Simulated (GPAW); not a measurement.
# Energy-loss spectra of SiC (Moissanite) at finite momentum

Wanted: the plasmon energy of SiC (Moissanite) and how it moves with q.

Calculated with GPAW 26.7.0; DFT, LDA, plane-wave PAW (GPAW data sets), scalar-relativistic, RPA, finite momentum transfer.

## Step 1: Starting point

The structure is hexagonal, space group P6_3mc (No. 186). The conventional cell has a = 3.076 Å, b = 3.076 Å, c = 5.048 Å, α = 90.00°, β = 90.00°, γ = 120.00°. Si has 4 C at 1.87 to 1.94 Å nearest. C has 4 Si at 1.87 to 1.94 Å nearest. Farther neighbours are not listed.

## Step 2: Ground state

The self-consistent density comes first; it also tells whether there is a gap, which decides the occupations and the need for a Drude term.

This step: DFT, LDA, plane-wave PAW (GPAW data sets), scalar-relativistic, ground state (GPAW 26.7.0).

Input file gs.py:

```python
from ase import Atoms
from ase.dft.bandgap import bandgap
from gpaw import GPAW, PW, FermiDirac

atoms = Atoms(['Si', 'Si', 'C', 'C'],
              cell=[[3.076000000000, 0.000000000000, 0.000000000000],
                    [-1.538000000000, 2.663894142000, 0.000000000000],
                    [0.000000000000, 0.000000000000, 5.048000000000]],
              scaled_positions=[[0.666666666700, 0.333333333300, 0.500000000000],
                                [0.333333333300, 0.666666666700, 0.000000000000],
                                [0.666666666700, 0.333333333300, 0.885000000000],
                                [0.333333333300, 0.666666666700, 0.385000000000]],
              pbc=[True, True, True])
atoms.calc = GPAW(mode=PW(500), xc='LDA', kpts={'size': (9, 9, 5), 'gamma': True},
                  occupations=FermiDirac(0.05), maxiter=150, txt='gs.txt')
print('energy (eV)', atoms.get_potential_energy())
print('Fermi level (eV)', atoms.calc.get_fermi_level())
print('valence electrons', atoms.calc.get_number_of_electrons())
print('gap (eV)', bandgap(atoms.calc, output=None)[0])
print('direct gap (eV)', bandgap(atoms.calc, direct=True, output=None)[0])
atoms.calc.write('gs.gpw')
```

Command:

```sh
$ OMP_NUM_THREADS=1 python gs.py
```

Numbers of over 12 decimals in the logs are rounded to 6 here.

The program printed:

```text
__  _  _
 | _ |_)|_||  |
 |__||  | ||/\| - 26.7.0

Versions:
  Python: 3.12.14
  ASE:    3.29.0
  Numpy:  2.5.5
  Scipy:  1.18.1
  Libxc:  7.0.0

Input parameters:
  mode=PW(ecut=500.0),
  kpts=MonkhorstPack(size=(9, 9, 5), gamma=True),
  maxiter=150,
  occupations=Occupations(name='fermi-dirac', width=0.05, fixmagmom=False),
  xc=XC(name='LDA')

Diagonalizing LCAO Hamiltonian
Converting LCAO to pw mode

           C

[...]
|         12 |        15.794 |     0.000 |
|         13 |        16.920 |     0.000 |

Gap: 2.208 eV
Transition (v -> c):
  (s=0, k=0, n=7, [0.00, 0.00, 0.00]) -> (s=0, k=26, n=8, [0.33, 0.33, 0.00])
Direct/indirect transitions are different
Direct gap: 4.015 eV
Transition at: (s=0, k=39, n=7, [0.44, 0.00, 0.00])

--- standard output ---
energy (eV) -33.125044
Fermi level (eV) 9.577100
valence electrons 16.0
gap (eV) 2.207859
direct gap (eV) 4.015455
[key lines of the parts left out:]
Converged in 8 steps
Free energy:     -33.125044
dipole moment: (0.000014, -0.000011, -8.917587)  # |e|*Ang
```

Elapsed: 9.1 s, on 1 thread of Arm Neoverse V2, shared host; peak memory 0.15 GiB.

This step gave:

```
energy                 : -33.13 eV
Fermi energy           : 9.577 eV
gap on the k-mesh      : 2.208 eV
direct gap on the mesh : 4.015 eV
electrons              : 16
```

There is a gap, 2.21 eV on this mesh (points off the mesh can give less).

## Step 3: Bands for the response

The response needs many more empty bands than the density does.

This step: DFT, LDA, plane-wave PAW (GPAW data sets), scalar-relativistic, bands at fixed density (GPAW 26.7.0).

Input file nscf.py:

```python
from ase.dft.bandgap import bandgap
from gpaw import GPAW, FermiDirac

calc = GPAW('gs.gpw').fixed_density(kpts={'size': (12, 12, 6), 'gamma': True}, nbands=46, convergence={'bands': 40},
                                    occupations=FermiDirac(0.001), txt='nscf.txt')
print('gap (eV)', bandgap(calc, output=None)[0])
print('direct gap (eV)', bandgap(calc, direct=True, output=None)[0])
print('top band over the Fermi level (eV)', min(calc.get_eigenvalues(kpt=k)[39] for k in range(len(calc.get_ibz_k_points()))) - calc.get_fermi_level())
calc.write('full.gpw', mode='all')
```

Command:

```sh
$ OMP_NUM_THREADS=1 python nscf.py
```

The program printed:

```text
Diagonalizing LCAO Hamiltonian
Converting LCAO to pw mode
convergence criteria:
- Maximum integral of absolute [eigenst]ate change: 4e-08 eV^2 / valence electron
maximum number of iterations: 150

SCF iterations
|iter     |      energy | eigst |  dens |
|iter:   1||             | +3.68 |       |
|iter:   2||             | +2.41 |       |
|iter:   3||             | +1.41 |       |
[...]
|iter:  11||             | -6.31 |       |
|iter:  12||             | -7.06 |       |
|iter:  13||             | -7.64c|       |
SCF steps: 13
  __  _  _
 | _ |_)|_||  |
 |__||  | ||/\| - 26.7.0

Versions:
  Python: 3.12.14
  ASE:    3.29.0
  Numpy:  2.5.5
  Scipy:  1.18.1
  Libxc:  7.0.0

Input parameters:
  mode=PW(ecut=500.0),
  convergence={'bands': 40},
  gpts=array([16, 16, 27]),
  kpts=MonkhorstPack(size=(12, 12, 6), gamma=True),
  maxiter=150,
  nbands=46,
  occupations=Occupations(name='fermi-dirac', width=0.001, fixmagmom=False),
  parallel={},
  xc=XC(name='LDA')

--- standard output ---
gap (eV) 2.207859
direct gap (eV) 3.979272
top band over the Fermi level (eV) 33.285319
```

Elapsed: 80 s, on 1 thread; peak memory 0.24 GiB.

This step gave:

| Item | Value |
| --- | --- |
| direct gap on the mesh | 3.979 eV |

## Step 4: Loss at finite momentum

At finite momentum transfer the loss function −Im 1/ε shows plasmons and single-particle transitions.

This step: DFT, LDA, plane-wave PAW (GPAW data sets), scalar-relativistic, RPA, finite momentum transfer (GPAW 26.7.0).

Input file eels.py:

```python
import numpy as np
from gpaw.response.df import DielectricFunction

df = DielectricFunction('full.gpw', frequencies={'type': 'nonlinear', 'domega0': 0.03, 'omega2': 8},
                        ecut=50,
                        eta=0.15,
                        nbands=40,
                        txt='df.txt')
for i, q_c in enumerate([[0.0833333333, 0.0000000000, 0.0000000000], [0.1666666667, 0.0000000000, 0.0000000000], [0.2500000000, 0.0000000000, 0.0000000000], [0.3333333333, 0.0000000000, 0.0000000000], [0.4166666667, 0.0000000000, 0.0000000000]]):
    df.get_eels_spectrum(xc='RPA', q_c=np.array(q_c), filename=f'eels_{i}.csv')
```

Command:

```sh
$ OMP_NUM_THREADS=1 python eels.py
```

The program printed:

```text
Using integrator: PointIntegrator
NonLinearFrequencyDescriptor(from 0.000 to 54.791 eV, 477 points)
Nonperiodic BCs:  [False False False]
Using integrator: PointIntegrator
NonLinearFrequencyDescriptor(from 0.000 to 54.791 eV, 477 points)
Nonperiodic BCs:  [False False False]

Calculating chi0 body with:
    Ground state adapter containing:
    Number of spins: 1
    Number of kpoints: 864
    Number of irreducible kpoints: 100
    Number of completely occupied states: 8
    Number of partially occupied states: 8

    Linear response parametrization:
    q_c: [0.0833333333, 0.0, 0.0]
    Number of frequency points: 477
    Planewave cutoff: 50.0
    Number of bands: 40
    Number of planewaves: 35
    Broadening (eta): 0.15

Integrating chi0 body.

Symmetries of q_c:
    Direct symmetries (Uq -> q): 2
    Indirect symmetries (TUq -> q): 0
In total 2 allowed symmetries.

468 groups of equivalent kpoints. 45.833333% reduction.

Integral kind: spectral function
```

It took 66 s on 1 thread; peak memory 0.23 GiB.

Read-outs, printed or worked out from the files:

```
centre of weight of the strongest loss peak in the window : 22.53 eV
```

The momentum lies along (0.87, 0.50, 0.00); shown as far as the bands summed reach, 33 eV. The loss function −Im 1/ε(q,E) by energy loss; read off at these points:

```csv
energy loss (eV),q = 0.20 Å⁻¹,q = 0.39 Å⁻¹,q = 0.59 Å⁻¹,q = 0.79 Å⁻¹,q = 0.98 Å⁻¹
0.0,0,0,0,0,0
2.0,0.00146,0.00143,0.00144,0.00147,0.00148
4.0,0.00399,0.00476,0.00846,0.0147,0.0196
6.0,0.0299,0.0361,0.0376,0.0420,0.0453
8.0,0.0913,0.0694,0.0691,0.0681,0.0695
10.0,0.115,0.112,0.112,0.111,0.113
12.0,0.204,0.178,0.152,0.156,0.147
14.0,0.262,0.260,0.230,0.217,0.206
16.0,0.403,0.397,0.352,0.355,0.302
18.0,0.667,0.658,0.669,0.631,0.557
20.0,1.54,1.46,1.35,1.22,1.11
22.0,3.95,3.37,2.45,1.71,1.42
23.3,2.96,3.06,2.84,2.10,1.44
24.0,2.79,2.78,2.68,2.17,1.63
25.0,2.47,2.55,2.58,2.36,1.70
26.0,1.66,1.78,2.00,2.11,2.05
28.0,0.820,0.946,1.16,1.51,1.71
30.0,0.559,0.579,0.683,0.868,1.13
32.0,0.385,0.420,0.479,0.564,0.754
```

The loss function −Im 1/ε(q,E) (q = 0.20 Å⁻¹) has its highest peak at 21.9 eV.

## Step 5: Results

- centre of weight of the strongest loss peak in the window (loss at finite momentum, q = 0.20 per Å): 22.5 eV

What this shows: At q = 0.20 Å⁻¹ the loss function has distinct maxima near 21.9 eV. Loss at finite momentum: the centre of weight of the main loss peak, taken over the points above half height, moves from 22.5 eV at q = 0.20 Å⁻¹ to 25.5 eV at 0.98 Å⁻¹. Heights and fine structure depend on the k-mesh and the broadening typed. The window ends at 33 eV, and stronger loss can lie above it. Excitons are missing, and the LDA gap sets the onset of loss too low as a rule.

[Machine, clock and banner lines and Python warnings are left out of the logs.]

[Logs are printed without paths, hosts, clocks, repeated set-up lines and the standing remarks that a program may print on its own settings, such as how far it seeks lower states.]

[Hosts, paths, dates, database ids (printed as entryN), source tags and the programs' standing remarks are cut or masked in the printed files.]
